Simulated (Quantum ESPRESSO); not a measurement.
# CaSe (Fm-3m): a volume series of phonon spectra, part 2 of 8

Wanted: mode Grüneisen parameters of CaSe and a free-energy fit over volumes.

Measurements to reproduce:
- heat capacity C_P per formula unit 48.1 J/mol/K near room temperature (given in “High-Throughput Prediction of Finite-Temperature Properties using the Quasi-Harmonic Approximation”, 2016, arXiv:1603.06924)

Quantum ESPRESSO 7.5; DFT LDA, scalar-relativistic, plane waves, PseudoDojo norm-conserving pseudopotentials.

So far. Step 2 (Probe on a coarse mesh): The start is under -3.2 GPa at this level and looks like an insulator or semiconductor on this mesh.

The database entry behind the starting cell differs from later determinations by our own check (0.1 to 0.3 % short, probably kX units), so it need not match the best structure at ambient conditions.

## Step 3: Finding the static equilibrium

The vibrations must be taken about the equilibrium of this functional, not about the starting cell, so the structure is relaxed.

relax.in reads:

```
 &control
    calculation='vc-relax',
    prefix='x',
    outdir='./tmp',
    pseudo_dir='./pseudo',
    tprnfor=.true.,
    tstress=.true.,
    forc_conv_thr=2.0d-05,
    etot_conv_thr=1.0d-07,
    nstep=40,
 /
 &system
    ibrav=0,
    nat=2,
    ntyp=2,
    ecutwfc=86.0,
    occupations='fixed',
    nbnd=15,
 /
 &electrons
    conv_thr=1.0d-11,
    mixing_beta=0.7,
    electron_maxstep=100,
 /
 &ions
 /
 &cell
    press_conv_thr=0.1,
 /
ATOMIC_SPECIES
 Ca     40.0780  Ca.upf
 Se     78.9710  Se.upf
CELL_PARAMETERS angstrom
     0.000000000    2.956000000    2.956000000
     2.956000000    0.000000000    2.956000000
     2.956000000    2.956000000    0.000000000
ATOMIC_POSITIONS crystal
 Ca     0.000000000   0.000000000   0.000000000
 Se     0.500000000   0.500000000   0.500000000
K_POINTS automatic
 8 8 8 0 0 0
```

Started as:

```
OMP_NUM_THREADS=1 mpirun -n 4 pw.x -nk 4 -in relax.in > relax.out
```

What it wrote:

```text
[banner, memory and clock lines left out]
Program PWSCF v.7.5

     Message from routine setup:
     using ibrav=0 with symmetry is DISCOURAGED, use correct ibrav instead

     G-vector sticks info

     bravais-lattice index     =            0
     lattice parameter (alat)  =       7.8998  a.u.
     unit-cell volume          =     348.6100 (a.u.)^3
     number of atoms/cell      =            2
     number of atomic types    =            2
     number of electrons       =        26.00
     number of Kohn-Sham states=           15
     kinetic-energy cutoff     =      86.0000  Ry
     charge density cutoff     =     344.0000  Ry
     scf convergence threshold =      1.0E-11
     mixing beta               =       0.7000
     number of iterations used =            8  plain     mixing
     energy convergence thresh.=      1.0E-07
     force convergence thresh. =      2.0E-05
     press convergence thresh. =      1.0E-01
     Exchange-correlation= SLA  PW   NOGX NOGC
                           (   1   4   0   0   0   0   0)
     nstep                     =           40

     celldm(1)=   7.899840  celldm(2)=   0.000000  celldm(3)=   0.000000
     celldm(4)=   0.000000  celldm(5)=   0.000000  celldm(6)=   0.000000

     crystal axes: (cart. coord. in units of alat)
               a(1) = (   0.000000   0.707107   0.707107 )
               a(2) = (   0.707107   0.000000   0.707107 )
               a(3) = (   0.707107   0.707107   0.000000 )

     reciprocal axes: (cart. coord. in units 2 pi/alat)
               b(1) = ( -0.707107  0.707107  0.707107 )
               b(2) = (  0.707107 -0.707107  0.707107 )
               b(3) = (  0.707107  0.707107 -0.707107 )

     PseudoPot. # 1 for Ca read from file:
     ./pseudo/Ca.upf
     Pseudo is Norm-conserving + core correction, Zval = 10.0
     Using radial grid of 1724 points,  6 beta functions with:
                l(1) =   0
                l(2) =   0
                l(3) =   1
                l(4) =   1
                l(5) =   2
                l(6) =   2

     PseudoPot. # 2 for Se read from file:
     ./pseudo/Se.upf
     Pseudo is Norm-conserving + core correction, Zval = 16.0
     Using radial grid of 1198 points,  6 beta functions with:
                l(1) =   0
                l(2) =   0
                l(3) =   1
                l(4) =   1
                l(5) =   2
                l(6) =   2

     atomic species   valence    mass     pseudopotential
     Ca               10.00    40.07800     Ca( 1.00)
     Se               16.00    78.97100     Se( 1.00)

     48 Sym. Ops., with inversion, found

   Cartesian axes

     site n.     atom                  positions (alat units)
         1        Ca     tau(   1) = (   0.0000000   0.0000000   0.0000000  )
         2        Se     tau(   2) = (   0.7071068   0.7071068   0.7071068  )

     number of k points=    29
                       cart. coord. in units 2pi/alat
        k(    1) = (   0.0000000   0.0000000   0.0000000), wk =   0.0039062
        k(    2) = (   0.0883883   0.0883883  -0.0883883), wk =   0.0312500
        k(    3) = (   0.1767767   0.1767767  -0.1767767), wk =   0.0312500
        k(    4) = (   0.2651650   0.2651650  -0.2651650), wk =   0.0312500
        k(    5) = (  -0.3535534  -0.3535534   0.3535534), wk =   0.0156250
        k(    6) = (   0.1767767   0.0000000   0.0000000), wk =   0.0234375
        k(    7) = (   0.2651650   0.0883883  -0.0883883), wk =   0.0937500
        k(    8) = (   0.3535534   0.1767767  -0.1767767), wk =   0.0937500
        k(    9) = (  -0.2651650  -0.4419417   0.4419417), wk =   0.0937500
        k(   10) = (  -0.1767767  -0.3535534   0.3535534), wk =   0.0937500
        k(   11) = (  -0.0883883  -0.2651650   0.2651650), wk =   0.0937500
        k(   12) = (   0.0000000  -0.1767767   0.1767767), wk =   0.0468750
        k(   13) = (   0.3535534   0.0000000   0.0000000), wk =   0.0234375
        k(   14) = (   0.4419417   0.0883883  -0.0883883), wk =   0.0937500
        k(   15) = (  -0.1767767  -0.5303301   0.5303301), wk =   0.0937500
        k(   16) = (  -0.0883883  -0.4419417   0.4419417), wk =   0.0937500
[...]
Dense  grid:    37461 G-vectors     FFT dimensions: (  48,  48,  48)

     Initial potential from superposition of free atoms

     starting charge      25.9956, renormalised to      26.0000
     Starting wfcs are   14 randomized atomic wfcs +    1 random wfcs

     per-process dynamical memory:    35.5 Mb

     Self-consistent Calculation

     iteration #  1     ecut=    86.00 Ry     beta= 0.70
     Davidson diagonalization with overlap
     ethr =  1.00E-02,  avg # of iterations =  7.0

     Threshold (ethr) on eigenvalues was too large:
     Diagonalizing with lowered threshold

     Davidson diagonalization with overlap
     ethr =  2.28E-04,  avg # of iterations =  6.7

     total energy              =    -320.00836523 Ry
     estimated scf accuracy    <       0.04175407 Ry

     iteration #  2     ecut=    86.00 Ry     beta= 0.70
     Davidson diagonalization with overlap
     ethr =  1.61E-04,  avg # of iterations =  4.6

     total energy              =    -320.01615855 Ry
     estimated scf accuracy    <       0.01077832 Ry

     iteration #  3     ecut=    86.00 Ry     beta= 0.70
     Davidson diagonalization with overlap
     ethr =  4.15E-05,  avg # of iterations =  4.1

     total energy              =    -320.01914058 Ry
     estimated scf accuracy    <       0.00041678 Ry

     iteration #  4     ecut=    86.00 Ry     beta= 0.70
     Davidson diagonalization with overlap
     ethr =  1.60E-06,  avg # of iterations =  8.4

     total energy              =    -320.01921643 Ry
     estimated scf accuracy    <       0.00002101 Ry

     iteration #  5     ecut=    86.00 Ry     beta= 0.70
     Davidson diagonalization with overlap
     ethr =  8.08E-08,  avg # of iterations =  5.2

     total energy              =    -320.01922527 Ry
     estimated scf accuracy    <       0.00000160 Ry

     iteration #  6     ecut=    86.00 Ry     beta= 0.70
     Davidson diagonalization with overlap
     ethr =  6.14E-09,  avg # of iterations =  3.9

     total energy              =    -320.01922584 Ry
     estimated scf accuracy    <       0.00000032 Ry

     iteration #  7     ecut=    86.00 Ry     beta= 0.70
     Davidson diagonalization with overlap
     ethr =  1.24E-09,  avg # of iterations =  4.0

     total energy              =    -320.01922592 Ry
     estimated scf accuracy    <          4.0E-09 Ry

     iteration #  8     ecut=    86.00 Ry     beta= 0.70
     Davidson diagonalization with overlap
     ethr =  1.54E-11,  avg # of iterations =  5.4

[...]
l(2) =   0
                l(3) =   1
                l(4) =   1
                l(5) =   2
                l(6) =   2

     atomic species   valence    mass     pseudopotential
     Ca               10.00    40.07800     Ca( 1.00)
     Se               16.00    78.97100     Se( 1.00)

     48 Sym. Ops., with inversion, found

   Cartesian axes

     site n.     atom                  positions (alat units)
         1        Ca     tau(   1) = (  -0.0000000  -0.0000000   0.0000000  )
         2        Se     tau(   2) = (   0.6924837   0.6924837   0.6924837  )

     number of k points=    29
                       cart. coord. in units 2pi/alat
[...]
k(   22) = (   0.3610193   0.1805097   0.0000000), wk =   0.0937500
        k(   23) = (  -0.2707645  -0.4512741   0.6317838), wk =   0.1875000
        k(   24) = (  -0.1805097  -0.3610193   0.5415290), wk =   0.0937500
        k(   25) = (  -0.1805097  -0.5415290   0.7220386), wk =   0.0937500
        k(   26) = (  -0.0902548  -0.4512741   0.6317838), wk =   0.1875000
        k(   27) = (   0.0000000  -0.3610193   0.5415290), wk =   0.0937500
        k(   28) = (  -0.7220386   0.1805097   0.0000000), wk =   0.0468750
        k(   29) = (  -0.7220386   0.3610193   0.0000000), wk =   0.0234375

     Dense  grid:    35341 G-vectors     FFT dimensions: (  45,  45,  45)

     Initial potential from superposition of free atoms

     starting charge      25.9956, renormalised to      26.0000
     Starting wfcs are   14 randomized atomic wfcs +    1 random wfcs

     per-process dynamical memory:    35.0 Mb

     Self-consistent Calculation

[...]
c_bands:  1 eigenvalues not converged
     c_bands:  1 eigenvalues not converged
     c_bands:  2 eigenvalues not converged
     c_bands:  1 eigenvalues not converged
     c_bands:  1 eigenvalues not converged
     c_bands:  2 eigenvalues not converged
     c_bands:  2 eigenvalues not converged
[...]
total energy              =    -320.02161815 Ry
[...]
iteration #  6     ecut=    86.00 Ry     beta= 0.70
     Davidson diagonalization with overlap
     ethr =  5.40E-09,  avg # of iterations =  4.1

     total energy              =    -320.02161854 Ry
     estimated scf accuracy    <       0.00000057 Ry

     iteration #  7     ecut=    86.00 Ry     beta= 0.70
     Davidson diagonalization with overlap
     ethr =  2.18E-09,  avg # of iterations =  2.4

     total energy              =    -320.02161864 Ry
     estimated scf accuracy    <          4.9E-09 Ry

     iteration #  8     ecut=    86.00 Ry     beta= 0.70
     Davidson diagonalization with overlap
     ethr =  1.87E-11,  avg # of iterations =  6.3

     total energy              =    -320.02161864 Ry
     estimated scf accuracy    <          6.8E-10 Ry

     iteration #  9     ecut=    86.00 Ry     beta= 0.70
     Davidson diagonalization with overlap
     ethr =  2.60E-12,  avg # of iterations =  2.4

     total energy              =    -320.02161864 Ry
     estimated scf accuracy    <          5.0E-10 Ry

     iteration # 10     ecut=    86.00 Ry     beta= 0.70
     Davidson diagonalization with overlap
     ethr =  1.92E-12,  avg # of iterations =  1.7

     total energy              =    -320.02161864 Ry
     estimated scf accuracy    <          1.1E-10 Ry

     iteration # 11     ecut=    86.00 Ry     beta= 0.70
     Davidson diagonalization with overlap
     ethr =  4.19E-13,  avg # of iterations =  4.7

     total energy              =    -320.02161864 Ry
     estimated scf accuracy    <          1.0E-11 Ry

     iteration # 12     ecut=    86.00 Ry     beta= 0.70
     Davidson diagonalization with overlap
     ethr =  1.00E-13,  avg # of iterations =  2.2

     total energy              =    -320.02161864 Ry
     estimated scf accuracy    <          3.1E-13 Ry

     iteration # 13     ecut=    86.00 Ry     beta= 0.70
     Davidson diagonalization with overlap
     ethr =  1.00E-13,  avg # of iterations =  1.0

     End of self-consistent calculation

          k = 0.0000 0.0000 0.0000 (  4477 PWs)   bands (ev):

[...]
k = 0.1805 0.1805-0.1805 (  4420 PWs)   bands (ev):

[...]
k = 0.2708 0.2708-0.2708 (  4419 PWs)   bands (ev):

[...]
k = 0.1805 0.0000-0.0000 (  4440 PWs)   bands (ev):

[...]
k = 0.2708 0.0903-0.0903 (  4416 PWs)   bands (ev):

[...]
k = 0.3610 0.1805-0.1805 (  4414 PWs)   bands (ev):

[...]
k = 0.3610 0.0000-0.0000 (  4432 PWs)   bands (ev):

[...]
k = 0.4513 0.0903-0.0903 (  4419 PWs)   bands (ev):

[...]
k =-0.0000-0.3610 0.3610 (  4403 PWs)   bands (ev):

[...]
k = 0.5415 0.0000-0.0000 (  4404 PWs)   bands (ev):

[...]
k =-0.0903-0.6318 0.6318 (  4399 PWs)   bands (ev):

[...]
k =-0.0000-0.5415 0.5415 (  4392 PWs)   bands (ev):

[...]
k =-0.7220-0.0000 0.0000 (  4360 PWs)   bands (ev):

[...]
k = 0.3610 0.1805 0.0000 (  4423 PWs)   bands (ev):

   -38.2652 -38.2651 -38.2554 -38.2553 -38.2553 -31.2756 -12.6158 -12.5553
   -12.5359  -3.6587   5.3831   6.8481   6.8920  11.1464  12.6122

          k =-0.2708-0.4513 0.6318 (  4408 PWs)   bands (ev):

   -38.2652 -38.2651 -38.2554 -38.2553 -38.2553 -31.2726 -12.6442 -12.5671
   -12.5424  -3.4678   4.9805   6.3257   6.6274  11.6673  13.1459

          k =-0.1805-0.3610 0.5415 (  4392 PWs)   bands (ev):

   -38.2652 -38.2651 -38.2554 -38.2553 -38.2552 -31.2714 -12.6566 -12.5695
   -12.5469  -3.3858   4.8277   6.1173   6.5289  12.3193  12.6063

          k =-0.1805-0.5415 0.7220 (  4426 PWs)   bands (ev):

   -38.2653 -38.2650 -38.2555 -38.2553 -38.2552 -31.2713 -12.6313 -12.5728
   -12.5597  -3.5061   5.1891   6.5336   6.6233  10.6834  13.0159

          k =-0.0903-0.4513 0.6318 (  4398 PWs)   bands (ev):

   -38.2653 -38.2651 -38.2554 -38.2553 -38.2552 -31.2700 -12.6277 -12.5922
   -12.5633  -3.4269   5.3340   5.9198   6.4605  11.4259  13.0231

          k = 0.0000-0.3610 0.5415 (  4405 PWs)   bands (ev):

   -38.2653 -38.2651 -38.2553 -38.2553 -38.2552 -31.2706 -12.6293 -12.5961
   -12.5537  -3.4100   5.2147   5.8858   6.4558  12.3431  12.3983

          k =-0.7220 0.1805 0.0000 (  4392 PWs)   bands (ev):

   -38.2654 -38.2650 -38.2555 -38.2552 -38.2552 -31.2694 -12.6292 -12.5801
   -12.5751  -3.4784   5.3464   6.4330   6.4538  10.5181  13.0755

          k =-0.7220 0.3610 0.0000 (  4388 PWs)   bands (ev):

   -38.2653 -38.2651 -38.2554 -38.2554 -38.2552 -31.2695 -12.6046 -12.6046
   -12.5803  -3.4189   5.7637   5.7637   6.0639  12.2247  12.2247

     highest occupied, lowest unoccupied level (ev):     7.9166    9.6293

!    total energy              =    -320.02161864 Ry
     estimated scf accuracy    <          2.7E-14 Ry

     The total energy is the sum of the following terms:
     one-electron contribution =    -164.96346071 Ry
     hartree contribution      =      88.41880781 Ry
     xc contribution           =     -62.42207686 Ry
     ewald contribution        =    -181.05488888 Ry

     convergence has been achieved in  13 iterations

     Forces acting on atoms (cartesian axes, Ry/au):

     atom    1 type  1   force =     0.00000000    0.00000000    0.00000000
     atom    2 type  2   force =     0.00000000    0.00000000    0.00000000

     Total force =     0.000000     Total SCF correction =     0.000000

     Computing stress (Cartesian axis) and pressure

          total   stress  (Ry/bohr**3)                   (kbar)     P=       -0.04
  -0.00000028  -0.00000000  -0.00000000           -0.04       -0.00       -0.00
  -0.00000000  -0.00000028  -0.00000000           -0.00       -0.04       -0.00
  -0.00000000  -0.00000000  -0.00000028           -0.00       -0.00       -0.04

     XML data file, charge density, pseudopotentials, collected wavefunctions
```

Wall time 40 s (4 MPI ranks of Intel Xeon 6975P-C (Granite Rapids), shared host); 2.6 min of CPU time.

The steps of the relaxation:

| step | energy less that of the first step (eV) | largest force (eV/Å) | volume (Å³) |
| --- | --- | --- | --- |
| 1 | 0.0000 | 0.0000 | 51.66 |
| 2 | -0.0144 | 0.0000 | 50.83 |
| 3 | -0.0284 | 0.0000 | 49.61 |
| 4 | -0.0326 | 0.0000 | 48.43 |
| 5 | -0.0327 | 0.0000 | 48.52 |
| 6 | -0.0327 | 0.0000 | 48.52 |
| 7 | -0.0326 | 0.0000 | 48.52 |

```csv
"conventional cell, symmetrised",before,after,change
a (Å),5.912,5.790,-2.1 %
b (Å),5.912,5.790,-2.1 %
c (Å),5.912,5.790,-2.1 %
volume (Å³/atom),25.83,24.26,-6.1 %
```

Final coordinates:

```xyz
2
Lattice="0.0000 2.8949 2.8949 2.8949 0.0000 2.8949 2.8949 2.8949 0.0000" Properties=species:S:1:pos:R:3 pbc="T T T"
Ca    0.0000    0.0000    0.0000
Se    2.8949    2.8949    2.8949
```

Numbers from this step:

```yaml
volume_per_atom: 24.26 Å³
pressure: -0.004 GPa
gap_on_the_k_mesh: 1.713 eV
```

After the last step pw.x solved the final cell once more on a basis chosen for it, which moves the energy without moving the atoms.

(Part 2 of 8 ends here.)

[Logs are printed without paths, hosts, clocks, repeated set-up lines and the standing remarks that a program may print on its own settings, such as how far it seeks lower states.]

[Hosts, paths, dates, database ids (printed as entryN), source tags and the programs' standing remarks are cut or masked in the printed files.]

[A step with changed settings may run another functional than the one named; its input shows which.]

[Of the runs on displaced cells, only some may be shown.]
